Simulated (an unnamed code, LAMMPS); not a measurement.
# A vacancy of Zn at several sites of 48Ga2O3-52ZnO (mol %) with crystalline order left by the classical run (93 atoms)

At which site of 48Ga2O3-52ZnO (mol %) with crystalline order left by the classical run (93 atoms) does a vacancy of Zn cost least, and what about the site decides it?

Method: Kohn-Sham DFT, PBE, PAW (set soft_2), plane waves, in the unnamed code.

## Step 1: Set-up

The cell holds 93 atoms: 26 Ga, 14 Zn and 53 O. Its edges and angles: a = 10.050 Å, b = 10.050 Å, c = 10.050 Å, α = 90.0°, β = 90.0°, γ = 90.0°. 93 atoms (26 Fe, 14 Zn, 53 O) placed at random at 4.69 g/cm³, melted at 5000 K for 10 ps at fixed volume with the Morse and Coulomb pair potential with partial charges (Pedone, Malavasi, Menziani, Cormack and Segre, J. Phys. Chem. B 110, 11780 (2006)). Quenched from 5000 K to 300 K at 20 K/ps and fixed volume, held 10 ps at zero pressure, then minimised at fixed cell. Then Fe was replaced by Ga and the cell scaled by 1.005 (the potential has no terms for the new elements, so the cell is a start for a DFT relaxation).

What the set-up can't give: The quench rate of 20 K/ps is orders of magnitude faster than experiment, which tends to freeze in extra defects. The starting topology of bonds comes from the classical model, and needn't be the one that DFT or experiment would give. Only the Γ point is sampled, in a cell whose shortest periodic width is 10 Å.

## Step 2: Single point at the start

A single point comes first, to see the forces before anything moves.

File input.yaml:

```yaml
crystal:
  lattice:
    - [10.05029, 0.0, 0.0]
    - [0.0, 10.05029, 0.0]
    - [0.0, 0.0, 10.05029]
  atoms:
    - { symbol: Ga, position: [0.54815, 0.49623, 0.48993] }
    - { symbol: Ga, position: [0.47513, 0.21185, 0.13609] }
    - { symbol: Ga, position: [0.33124, 0.23315, 0.39329] }
    - { symbol: Ga, position: [0.19208, 0.74996, 0.21751] }
    - { symbol: Ga, position: [0.10664, 0.04591, 0.1416] }
    - { symbol: Ga, position: [0.79224, 0.12964, 0.04634] }
    - { symbol: Ga, position: [0.73807, 0.36966, 0.25728] }
    - { symbol: Ga, position: [0.94214, 0.77402, 0.41827] }
    - { symbol: Ga, position: [0.96403, 0.55388, 0.2388] }
    - { symbol: Ga, position: [0.12946, 0.65549, 0.96101] }
    - { symbol: Ga, position: [0.61425, 0.01169, 0.74255] }
    - { symbol: Ga, position: [0.15762, 0.98223, 0.42321] }
    - { symbol: Ga, position: [0.89031, 0.9937, 0.60516] }
    - { symbol: Ga, position: [0.83529, 0.06338, 0.31883] }
    - { symbol: Ga, position: [0.36136, 0.86119, 0.95864] }
    - { symbol: Ga, position: [0.21058, 0.54416, 0.48966] }
    - { symbol: Ga, position: [0.31851, 0.16012, 0.89368] }
    - { symbol: Ga, position: [0.41918, 0.78364, 0.46028] }
    - { symbol: Ga, position: [0.82881, 0.74429, 0.82244] }
    - { symbol: Ga, position: [0.67804, 0.80482, 0.52552] }
    - { symbol: Ga, position: [0.07271, 0.97394, 0.87952] }
    - { symbol: Ga, position: [0.14435, 0.43628, 0.74029] }
    - { symbol: Ga, position: [0.87785, 0.51826, 0.6164] }
    - { symbol: Ga, position: [0.05131, 0.28377, 0.33763] }
    - { symbol: Ga, position: [0.01856, 0.32597, 0.03586] }
    - { symbol: Ga, position: [0.88466, 0.83367, 0.12484] }
    - { symbol: Zn, position: [0.10696, 0.19398, 0.61934] }
    - { symbol: Zn, position: [0.2639, 0.41582, 0.08221] }
    - { symbol: Zn, position: [0.46782, 0.9321, 0.23554] }
    - { symbol: Zn, position: [0.41477, 0.68333, 0.72794] }
    - { symbol: Zn, position: [0.82439, 0.28364, 0.52062] }
    - { symbol: Zn, position: [0.57919, 0.13914, 0.47875] }
    - { symbol: Zn, position: [0.13678, 0.76455, 0.68691] }
    - { symbol: Zn, position: [0.6468, 0.69878, 0.20898] }
    - { symbol: Zn, position: [0.42461, 0.53728, 0.22778] }
    - { symbol: Zn, position: [0.85843, 0.21278, 0.7633] }
    - { symbol: Zn, position: [0.76993, 0.44395, 0.94526] }
    - { symbol: Zn, position: [0.40657, 0.31674, 0.69003] }
    - { symbol: Zn, position: [0.62019, 0.89945, 0.99893] }
    - { symbol: Zn, position: [0.36085, 0.98716, 0.66384] }
    - { symbol: O, position: [0.25128, 0.98454, 0.82989] }
    - { symbol: O, position: [0.32817, 0.50131, 0.66421] }
    - { symbol: O, position: [0.90742, 0.41838, 0.38049] }
    - { symbol: O, position: [0.27406, 0.60834, 0.12192] }
    - { symbol: O, position: [0.10632, 0.46811, 0.92494] }
    - { symbol: O, position: [0.61036, 0.51059, 0.29425] }
    - { symbol: O, position: [0.74334, 0.98061, 0.17146] }
    - { symbol: O, position: [0.22342, 0.26904, 0.75496] }
    - { symbol: O, position: [0.09575, 0.40436, 0.19117] }
    - { symbol: O, position: [0.09208, 0.65261, 0.36307] }
    - { symbol: O, position: [0.80759, 0.92895, 0.44489] }
    - { symbol: O, position: [0.14641, 0.17491, 0.00765] }
    - { symbol: O, position: [0.93413, 0.18776, 0.19402] }
    - { symbol: O, position: [0.74388, 0.13337, 0.62986] }
    - { symbol: O, position: [0.37346, 0.34889, 0.23757] }
    - { symbol: O, position: [0.8322, 0.55946, 0.8047] }
    - { symbol: O, position: [0.95498, 0.98741, 0.02386] }
    - { symbol: O, position: [0.70221, 0.05175, 0.90446] }
    - { symbol: O, position: [0.87193, 0.27375, 0.93744] }
    - { symbol: O, position: [0.9932, 0.0718, 0.74148] }
    - { symbol: O, position: [0.50992, 0.85879, 0.82938] }
    - { symbol: O, position: [0.07806, 0.58276, 0.63298] }
    - { symbol: O, position: [0.9667, 0.34218, 0.65888] }
    - { symbol: O, position: [0.28968, 0.8675, 0.33174] }
    - { symbol: O, position: [0.39384, 0.3144, 0.97877] }
    - { symbol: O, position: [0.8351, 0.68228, 0.54047] }
    - { symbol: O, position: [0.46802, 0.10971, 0.31179] }
    - { symbol: O, position: [0.76262, 0.76385, 0.99672] }
    - { symbol: O, position: [0.83514, 0.70802, 0.27114] }
    - { symbol: O, position: [0.76816, 0.87414, 0.70356] }
    - { symbol: O, position: [0.36691, 0.59949, 0.40243] }
    - { symbol: O, position: [0.46932, 0.31311, 0.505] }
    - { symbol: O, position: [0.0183, 0.91791, 0.27852] }
    - { symbol: O, position: [0.7278, 0.21237, 0.36788] }
    - { symbol: O, position: [0.55121, 0.67026, 0.58512] }
    - { symbol: O, position: [0.53553, 0.95601, 0.56376] }
    - { symbol: O, position: [0.49099, 0.78997, 0.1008] }
    - { symbol: O, position: [0.18295, 0.13628, 0.2871] }
    [... 9 atom lines left out ...]
    - { symbol: O, position: [0.02455, 0.69307, 0.10726] }
    - { symbol: O, position: [0.30326, 0.80158, 0.60021] }
    - { symbol: O, position: [0.17898, 0.3562, 0.4641] }
    - { symbol: O, position: [0.01595, 0.78864, 0.8405] }
    - { symbol: O, position: [0.84596, 0.46249, 0.1211] }
    - { symbol: O, position: [0.25804, 0.09353, 0.53366] }
kpoints:
  mp_grid: { grid: [1, 1, 1] }
hamiltonian:
  xc: pbe
scf:
  occupations: { method: gaussian, width: 0.05 }
output:
  forces: true
```

Run with:

```
> dft run input.yaml --threads 4 --pin off --max-ram 8192MiB --backend cpu --events-out ev --progress --plain --runs-dir out
```

Numbers of over 12 decimals in the logs are rounded to 6 here.

The log of the run:

```text
Engine: dft, aarch64-unknown-linux-gnu
Pseudopotentials: kind: paw
Pseudopotential: Ga, paw, valence charge 13, recommended cutoff 420 eV (normal), Ga.paw
Pseudopotential: Zn, paw, valence charge 12, recommended cutoff 420 eV (normal), Zn.paw
Pseudopotential: O, paw, valence charge 6, recommended cutoff 420 eV (normal), O.paw
Functional definition: PBE
  parameter kappa = 0.804
  parameter beta = 0.066725
  exchange = pbe_x(kappa = kappa, mu = beta*pi^2/3)
  correlation = pbe_c(beta = beta)
Crystal: 93 atoms, lattice volume = 1015.163 Å³
Basis set: ecut = 420 eV, 19933 PW (Γ), exchange–correlation on 144×144×144 points (8 copies of the dense FFT grid, shifted against one another)
Bands: 505, of which v1, the nominal top of the filled ones, is band 412 counted from 1 (411 counted from 0)
Symmetry: 1 space group operations
Space group: P1 (ITA 1), of the structure as read, at distance tolerance 1.0e-4 Å
k-points: 1
Non-local potential: Ga, projectors of the file, l = 0: 2, l = 1: 2, l = 2: 3, l = 3: 1
Non-local potential: Zn, projectors of the file, l = 0: 2, l = 1: 2, l = 2: 3, l = 3: 1
Non-local potential: O, projectors of the file, l = 0: 2, l = 1: 2, l = 2: 1
PAW form: soft (Blöchl's): semilocal exchange-correlation on the pseudo side does not see the compensation charge
PAW one-centre angular grid: Ga, 590 points (default); XC on 64 Gauss nodes
PAW one-centre angular grid: Zn, 590 points (default); XC on 64 Gauss nodes
PAW one-centre angular grid: O, 110 points (default); XC on 64 Gauss nodes
Initial density: superposition of atomic densities (neutral atoms: chi_scale 0, normalization atom), corrected by the library's trained network
Initial wavefunctions: pseudopotential atomic-orbital guess
Functional: x = pbe(κ = 0.804, μ = 0.219515), c = pbe(β = 0.066725)
SCF iter   1: F=—  HF=-174910.362213 eV  |F-HF|=—  |Δ(HF+E_count)|=         —  Δρ=2.98e-3  dr2=1.85e-1  ethr=1.77e-3  ⟨swp⟩=6.0  Hψ=1771  notcnv=0  defer=66
preconditioner: auto → Resta (q_TF=auto, 2.635 Å⁻¹)  ε∞=5.4  [insulator: Δε(μ)=1.143 eV  Ē_g=15.991 eV  σ=0.050 eV  W_gap=1.00  n_scr=304 (ndim 8)  ℏωp=33.5 eV  f_vac=0.064  D(μ)=0.00/eV (n_scr^D=0)  ε∞_Penn≈5.4]
SCF iter   2: F=—  HF=-174910.346394 eV  |F-HF|=—  |Δ(HF+E_count)|=   1.58e-2  Δρ=1.55e-3  dr2=4.62e-2  ethr=2.24e-5  ⟨swp⟩=2.0  Hψ=992  notcnv=0  defer=85
SCF iter   3: F=—  HF=-174910.339843 eV  |F-HF|=—  |Δ(HF+E_count)|=   6.55e-3  Δρ=7.53e-4  dr2=1.61e-2  ethr=5.61e-6  ⟨swp⟩=2.0  Hψ=793  notcnv=0  defer=58
automatic band count: iteration 3 solves 478 bands in place of 505: the levels show a gap, and the empty bands left out lie too high to hold charge; the band table lists the bands solved (type scf.n_extra_bands for more)
SCF iter   4: F=—  HF=-174910.336730 eV  |F-HF|=—  |Δ(HF+E_count)|=   3.11e-3  Δρ=3.33e-4  dr2=1.45e-3  ethr=1.95e-6  ⟨swp⟩=2.0  Hψ=644  notcnv=0  defer=58
SCF iter   5: F=—  HF=-174910.336836 eV  |F-HF|=—  |Δ(HF+E_count)|=   1.06e-4  Δρ=1.93e-4  dr2=4.81e-4  ethr=1.76e-7  ⟨swp⟩=2.0  Hψ=784  notcnv=0  defer=58
SCF iter   6: F=—  HF=-174910.336938 eV  |F-HF|=—  |Δ(HF+E_count)|=   1.02e-4  Δρ=6.96e-5  dr2=7.05e-5  ethr=5.84e-8  ⟨swp⟩=2.0  Hψ=784  notcnv=0  defer=58
SCF iter   7: F=—  HF=-174910.338224 eV  |F-HF|=—  |Δ(HF+E_count)|=   1.29e-3  Δρ=5.21e-5  dr2=3.07e-5  ethr=8.56e-9  ⟨swp⟩=2.0  Hψ=812  notcnv=0  defer=58
SCF iter   8: F=—  HF=-174910.338240 eV  |F-HF|=—  |Δ(HF+E_count)|=   1.53e-5  Δρ=1.67e-5  dr2=4.87e-6  ethr=3.72e-9  ⟨swp⟩=2.0  Hψ=794  notcnv=0  defer=58
SCF iter   9: F=—  HF=-174910.338246 eV  |F-HF|=—  |Δ(HF+E_count)|=   6.25e-6  Δρ=1.52e-5  dr2=1.94e-6  ethr=5.91e-10  ⟨swp⟩=2.0  Hψ=846  notcnv=0  defer=62
SCF iter  10: F=—  HF=-174910.338246 eV  |F-HF|=—  |Δ(HF+E_count)|=   1.05e-7  Δρ=5.97e-6  dr2=3.90e-7  ethr=2.35e-10  ⟨swp⟩=2.0  Hψ=823  notcnv=0  defer=62
SCF iter  11: F=-174910.338246 eV  HF=-174910.338246 eV  |F-HF|=5.68e-8  |Δ(HF+E_count)|=   2.10e-7  Δρ=2.48e-6  dr2=8.23e-8  ethr=1.21e-11  ⟨swp⟩=5.0  Hψ=1641  notcnv=0
SCF 1 converged in 11 iterations: F = -174910.338246 eV  dr2 = 8.23e-8
  greatest PAW one-centre occupation: 0.998 electrons in one spin orbital (limit 2), on the Ga atom at site 12 (counted from 0), in its partial waves of l = 2
SCF converged after 11 iterations
Free energy (F): -174910.338246 eV
Harris-Foulkes:  -174910.338246 eV  (|F-HF|=5.68e-8)
Internal energy: -174910.338246 eV  (E = F + TS)
E sigma→0 (E₀):  -174910.338246 eV
Fermi energy:    8.880629 eV
--- Per-component energies (eV) ---
  E_band       = -209.953440
  E_kinetic    = 14148.241686
  E_local      = -94961.864612  (includes V_loc(G=0)·N_el)
  E_nonlocal   = 22497.280285
  E_hartree    = 41980.448213
  E_xc         = -7564.915064
  E_vxc        = -7159.098044  (∫ρ·V_xc dr)
  E_paw        = -86006.843597  (= ΣΔE_a)
  E_vpaw       = -18695.514495  (= ΣTr[D̂ρ^β])
  E_aug_tail   = 0.121364  (compensation charges beyond the density's cutoff)
  E_ewald      = -65002.806521
  E_smearing   = -0.000000  (= −TS)
  E_closure    = 0.000000  (closes the sum)
  Σ components = -174910.338246   (vs F -174910.338246, Δ=0.00e0)
--- Forces (eV/Å), atoms counted from 1 ---
  atom   1  Ga     0.77766797    -0.10811160     0.15569974
  atom   2  Ga    -0.31756734     0.14678449    -0.57054216
  atom   3  Ga    -0.20534203     0.12853812    -0.69514668
  atom   4  Ga    -0.24708749     0.26814288    -0.24524834
  atom   5  Ga    -0.17183413     0.13128151    -0.09634146
  atom   6  Ga    -0.48078714    -0.28224404     0.42748336
  atom   7  Ga     0.15396430    -0.29910421    -0.62109687
  atom   8  Ga     0.40487345     0.33643499    -0.03547675
  atom   9  Ga     0.07429393    -0.27743708     0.04667277
  atom  10  Ga     0.17704181    -0.10056601    -0.00022515
  atom  11  Ga    -0.01186127     0.29058553     0.58923348
  atom  12  Ga    -0.36355549     0.23485810    -0.75378128
  atom  13  Ga     0.14081642    -0.12250947    -0.24526441
  atom  14  Ga     0.52647972     0.51302823    -0.66401612
[...]
atom  92  O     -0.67279801    -0.22900615     0.09044270
  atom  93  O      0.25488157     0.26887370    -0.51253794
  max |Σ_I F_I| component: 1.62e-4 eV/Å
```

It took 17 s on 4 threads of Arm Neoverse V2, shared host; peak memory 1.7 GiB; 63 s of CPU time.

The r.m.s. force at the start is 0.38 eV/Å.

## Step 3: Relaxation

With the cell held, the atoms are moved downhill towards a nearby minimum.

File input.yaml:

```yaml
crystal:
  lattice:
    - [10.05029, 0.0, 0.0]
    - [0.0, 10.05029, 0.0]
    - [0.0, 0.0, 10.05029]
  atoms:
    [... the 93 atom lines of step 2 ...]
kpoints:
  mp_grid: { grid: [1, 1, 1] }
hamiltonian:
  xc: pbe
scf:
  occupations: { method: gaussian, width: 0.05 }
output:
  forces: true
relax:
  f_tol: 0.05
  max_steps: 120
```

The log of the run:

```text
[...]
Crystal: 93 atoms, lattice volume = 1015.163 Å³
Basis set: ecut = 420 eV, 19933 PW (Γ), exchange–correlation on 144×144×144 points (8 copies of the dense FFT grid, shifted against one another)
Bands: 505, of which v1, the nominal top of the filled ones, is band 412 counted from 1 (411 counted from 0)
Symmetry: 1 space group operations
[...]
k-points: 1
[...]
SCF iter   1: F=—  HF=-174910.362213 eV  |F-HF|=—  |Δ(HF+E_count)|=         —  Δρ=2.98e-3  dr2=1.85e-1  ethr=1.77e-3  ⟨swp⟩=6.0  Hψ=1771  notcnv=0  defer=66
[...]
SCF iter   7: F=-174910.338229 eV  HF=-174910.338224 eV  |F-HF|=4.29e-6  |Δ(HF+E_count)|=   4.23e-5  Δρ=5.16e-5  dr2=3.04e-5  ethr=7.58e-9  ⟨swp⟩=4.0  Hψ=1577  notcnv=0
SCF 1 converged in 7 iterations: F = -174910.338229 eV  dr2 = 3.04e-5
[...]
relax step   1: F+E_penalty+E_count = -174910.33822874 eV  Δ(F+E_penalty+E_count) = +0.000e0 eV  max|allowed force component| = 1.379e0 eV/Å  Δτ_max = 0.0000 Å  (7 SCF iters, dr2 threshold 6.25e-5 eV, accepted)
[...]
relax step   2: F+E_penalty+E_count = -174911.72802686 eV  Δ(F+E_penalty+E_count) = -1.390e0 eV  max|allowed force component| = 7.677e-1 eV/Å  Δτ_max = 0.1207 Å  (6 SCF iters, dr2 threshold 1.00e-4 eV, accepted)
[...]
relax step   3: F+E_penalty+E_count = -174912.51050342 eV  Δ(F+E_penalty+E_count) = -7.825e-1 eV  max|allowed force component| = 4.272e-1 eV/Å  Δτ_max = 0.1215 Å  (7 SCF iters, dr2 threshold 3.68e-5 eV, accepted)
relax step   4: F+E_penalty+E_count = -174913.17620424 eV  Δ(F+E_penalty+E_count) = -6.657e-1 eV  max|allowed force component| = 2.226e-1 eV/Å  Δτ_max = 0.2000 Å  (8 SCF iters, dr2 threshold 5.65e-5 eV, accepted)
relax step   5: F+E_penalty+E_count = -174913.38038364 eV  Δ(F+E_penalty+E_count) = -2.042e-1 eV  max|allowed force component| = 1.277e-1 eV/Å  Δτ_max = 0.2000 Å  (8 SCF iters, dr2 threshold 1.34e-5 eV, accepted)
relax step   6: F+E_penalty+E_count = -174913.44689931 eV  Δ(F+E_penalty+E_count) = -6.652e-2 eV  max|allowed force component| = 1.979e-1 eV/Å  Δτ_max = 0.2000 Å  (8 SCF iters, dr2 threshold 4.43e-6 eV, accepted)
relax step   7: F+E_penalty+E_count = -174913.44581042 eV  Δ(F+E_penalty+E_count) = +1.089e-3 eV  max|allowed force component| = 4.222e-1 eV/Å  Δτ_max = 0.1512 Å  (8 SCF iters, dr2 threshold 1.29e-5 eV, rejected (line search))
relax step   8: F+E_penalty+E_count = -174913.47830492 eV  Δ(F+E_penalty+E_count) = -3.141e-2 eV  max|allowed force component| = 1.523e-1 eV/Å  Δτ_max = 0.0756 Å  (10 SCF iters, accepted)
relax step   9: F+E_penalty+E_count = -174913.51765447 eV  Δ(F+E_penalty+E_count) = -3.935e-2 eV  max|allowed force component| = 1.113e-1 eV/Å  Δτ_max = 0.0980 Å  (6 SCF iters, dr2 threshold 1.37e-5 eV, accepted)
relax step  10: F+E_penalty+E_count = -174913.55842859 eV  Δ(F+E_penalty+E_count) = -4.077e-2 eV  max|allowed force component| = 2.228e-1 eV/Å  Δτ_max = 0.1462 Å  (7 SCF iters, dr2 threshold 6.61e-6 eV, accepted)
relax step  11: F+E_penalty+E_count = -174913.64250281 eV  Δ(F+E_penalty+E_count) = -8.407e-2 eV  max|allowed force component| = 4.323e-1 eV/Å  Δτ_max = 0.2000 Å  (7 SCF iters, dr2 threshold 2.65e-5 eV, accepted)
relax step  12: F+E_penalty+E_count = -174913.75859420 eV  Δ(F+E_penalty+E_count) = -1.161e-1 eV  max|allowed force component| = 3.712e-1 eV/Å  Δτ_max = 0.1946 Å  (6 SCF iters, dr2 threshold 1.00e-4 eV, accepted)
relax step  13: F+E_penalty+E_count = -174913.88563615 eV  Δ(F+E_penalty+E_count) = -1.270e-1 eV  max|allowed force component| = 3.310e-1 eV/Å  Δτ_max = 0.1948 Å  (6 SCF iters, dr2 threshold 1.00e-4 eV, accepted)
relax step  14: F+E_penalty+E_count = -174914.09552530 eV  Δ(F+E_penalty+E_count) = -2.099e-1 eV  max|allowed force component| = 1.463e-1 eV/Å  Δτ_max = 0.2000 Å  (7 SCF iters, dr2 threshold 8.08e-5 eV, accepted)
relax step  15: F+E_penalty+E_count = -174914.16450532 eV  Δ(F+E_penalty+E_count) = -6.898e-2 eV  max|allowed force component| = 1.332e-1 eV/Å  Δτ_max = 0.2000 Å  (9 SCF iters, dr2 threshold 4.19e-6 eV, accepted)
relax step  16: F+E_penalty+E_count = -174914.17181672 eV  Δ(F+E_penalty+E_count) = -7.311e-3 eV  max|allowed force component| = 1.493e-1 eV/Å  Δτ_max = 0.0393 Å  (7 SCF iters, dr2 threshold 3.47e-6 eV, accepted)
relax step  17: F+E_penalty+E_count = -174914.19396670 eV  Δ(F+E_penalty+E_count) = -2.215e-2 eV  max|allowed force component| = 1.421e-1 eV/Å  Δτ_max = 0.2000 Å  (7 SCF iters, dr2 threshold 1.85e-5 eV, accepted)
relax step  18: F+E_penalty+E_count = -174914.19618837 eV  Δ(F+E_penalty+E_count) = -2.222e-3 eV  max|allowed force component| = 1.654e-1 eV/Å  Δτ_max = 0.0358 Å  (6 SCF iters, dr2 threshold 1.83e-5 eV, accepted)
relax step  19: F+E_penalty+E_count = -174914.20204366 eV  Δ(F+E_penalty+E_count) = -5.855e-3 eV  max|allowed force component| = 2.491e-2 eV/Å  Δτ_max = 0.0526 Å  (6 SCF iters, dr2 threshold 2.48e-5 eV, accepted)
[...]
relax step  20: F+E_penalty+E_count = -174914.20204541 eV  Δ(F+E_penalty+E_count) = -1.752e-6 eV  max|allowed force component| = 2.484e-2 eV/Å  Δτ_max = 0.0000 Å  (4 SCF iters, accepted)
SCF converged after 4 iterations
Free energy (F): -174914.202045 eV
[...]
Internal energy: -174914.202045 eV  (E = F + TS)
E sigma→0 (E₀):  -174914.202045 eV
Fermi energy:    8.994014 eV
[...]
--- Forces (eV/Å), atoms counted from 1 ---
  atom   1  Ga     0.00366854     0.00554766     0.00346989
  atom   2  Ga    -0.01343335     0.00099551     0.00777554
  atom   3  Ga    -0.00118603     0.00489683     0.00039635
  atom   4  Ga    -0.00171476    -0.00071243     0.00042740
  atom   5  Ga    -0.00200874    -0.00574314    -0.00383336
  atom   6  Ga     0.00465297    -0.00729717    -0.00855127
  atom   7  Ga    -0.00567138     0.00131645     0.00935873
  atom   8  Ga     0.01518150     0.00503587    -0.00172031
  atom   9  Ga     0.00737166    -0.00519548    -0.00291358
  atom  10  Ga     0.01090528     0.00545587     0.00903312
  atom  11  Ga    -0.00365878     0.01146049    -0.00740261
  atom  12  Ga     0.01015517    -0.00219975    -0.01166075
  atom  13  Ga     0.00063522    -0.00221803    -0.00180273
  atom  14  Ga     0.00878552    -0.00490276     0.00106083
[...]
atom  92  O     -0.00295505    -0.00026056     0.00023300
  atom  93  O      0.00068384     0.00211615     0.00176814
  max |Σ_I F_I| component: 9.92e-5 eV/Å
--- Relaxed structure (20 steps of the walk, 19 accepted, 0 SCFs on fresh bases) ---
  F+E_penalty+E_count = -174914.20204541 eV   max|allowed force component| = 2.484e-2 eV/Å
  atoms:
    - { symbol: Ga, position: [0.525387, 0.488797, 0.520495] }
    - { symbol: Ga, position: [0.465655, 0.214555, 0.128266] }
    - { symbol: Ga, position: [0.320507, 0.228415, 0.386683] }
    - { symbol: Ga, position: [0.181925, 0.752570, 0.220652] }
[...]
- { symbol: O, position: [0.246848, 0.097527, 0.520738] }
```

The job ended after 4 min (4 threads; peak memory 1.8 GiB; 15 min of CPU time).

The relaxation converged after 20 steps, 3.86 eV below its start, with a largest force component of 0.025 eV/Å.

(Continued in part 2 of 2.)

[Logs are printed without paths, hosts, clocks, repeated set-up lines and the standing remarks that a program may print on its own settings, such as how far it seeks lower states.]

[Hosts, paths, dates, database ids (printed as entryN), source tags and the programs' standing remarks are cut or masked in the printed files.]
